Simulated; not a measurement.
System: NaGdS2, space group R-3m.

Symmetry: R-3m, No. 166, trigonal system. Conventional cell: a = 4.014 Å, b = 4.014 Å, c = 19.878 Å, α = 90.00°, β = 90.00°, γ = 120.00°. Nearest to Na lie 6 S at 2.93 Å. Nearest to Gd lie 6 S at 2.77 Å. Nearest to S lie 3 Gd at 2.77 Å and 3 Na at 2.93 Å. Farther neighbours and most contacts between anions are not listed.

```
Na Gd S
1.0
     2.00690    1.15868    6.62600
    -2.00690    1.15868    6.62600
     0.00000   -4.63474   13.25200
Na Gd S
2 2 4
Direct
  0.00000 0.00000 0.00000
  0.00000 0.00000 0.50000
  0.50000 0.50000 0.25000
  0.50000 0.50000 0.75000
  0.24332 0.24332 0.12166
  0.24332 0.24332 0.62166
  0.75668 0.75668 0.37834
  0.75668 0.75668 0.87834
```

Level of theory: PBEsol with U = 6 eV on Gd f; plane-wave spin-polarised DFT, collinear, default PAW files, self-consistent single point. Run with cutoff 420 eV, 10×10×5 k-mesh, Fermi-Dirac occupations, smearing width 0.02 eV, search for lower states off, initial order antiferro q=(0,0,1/2) +-, supercell matrix ([1, 0, 0], [0, 1, 0], [0, 0, 2]), start orbitals atoms, starting moments 0 0 7 -7 0 0 0 0 μB. Functional: PBEsol with U = 6 eV on Gd f. The cell is a database entry; whether it is the phase that this substance takes at low temperature was not checked, so the results belong to this structure alone. The program's own search for lower states was off in the run that this rests on. The 4f shell is half filled, so it carries no orbital moment to first order.

Q: Give the site moment at this level of theory.

By Hund's rule a half-filled 4f shell holds seven parallel spins, so Gd carries about 7 μB. Opposed moments of equal size cancel, so the cell has no net moment. Symmetry leaves 3 kinds of site among the 8 atoms, and equivalent atoms carry values of equal size. Of the site moment by atom, the largest in size is 6.98 μB, on Gd3.

Site moment by atom:

```csv
atom,site moment (μB)
Na1,0.00
Na2,0.00
Gd3,6.98
Gd4,-6.98
S5,-0.01
S6,0.01
S7,-0.01
S8,0.01
```

Run time: 47 s on 2 threads of Arm Neoverse V2, shared host (SCF, PBEsol+U, spin-polarised, NaGdS2, 8 atoms, k-mesh 10×10×5, cutoff 420 eV).

[Logs and program files are shortened in this print: banners, set-up blocks, solver, clock and traceback lines can be left out without a mark of their own.]

[Logs are printed without paths, hosts, clocks, repeated set-up lines and the standing remarks that a program may print on its own settings, such as how far it seeks lower states.]

[Hosts, paths, dates, database ids (printed as entryN), source tags and the programs' standing remarks are cut or masked in the printed files.]

[Where a cell is said to come from a database of computed structures, the database is the Materials Project.]
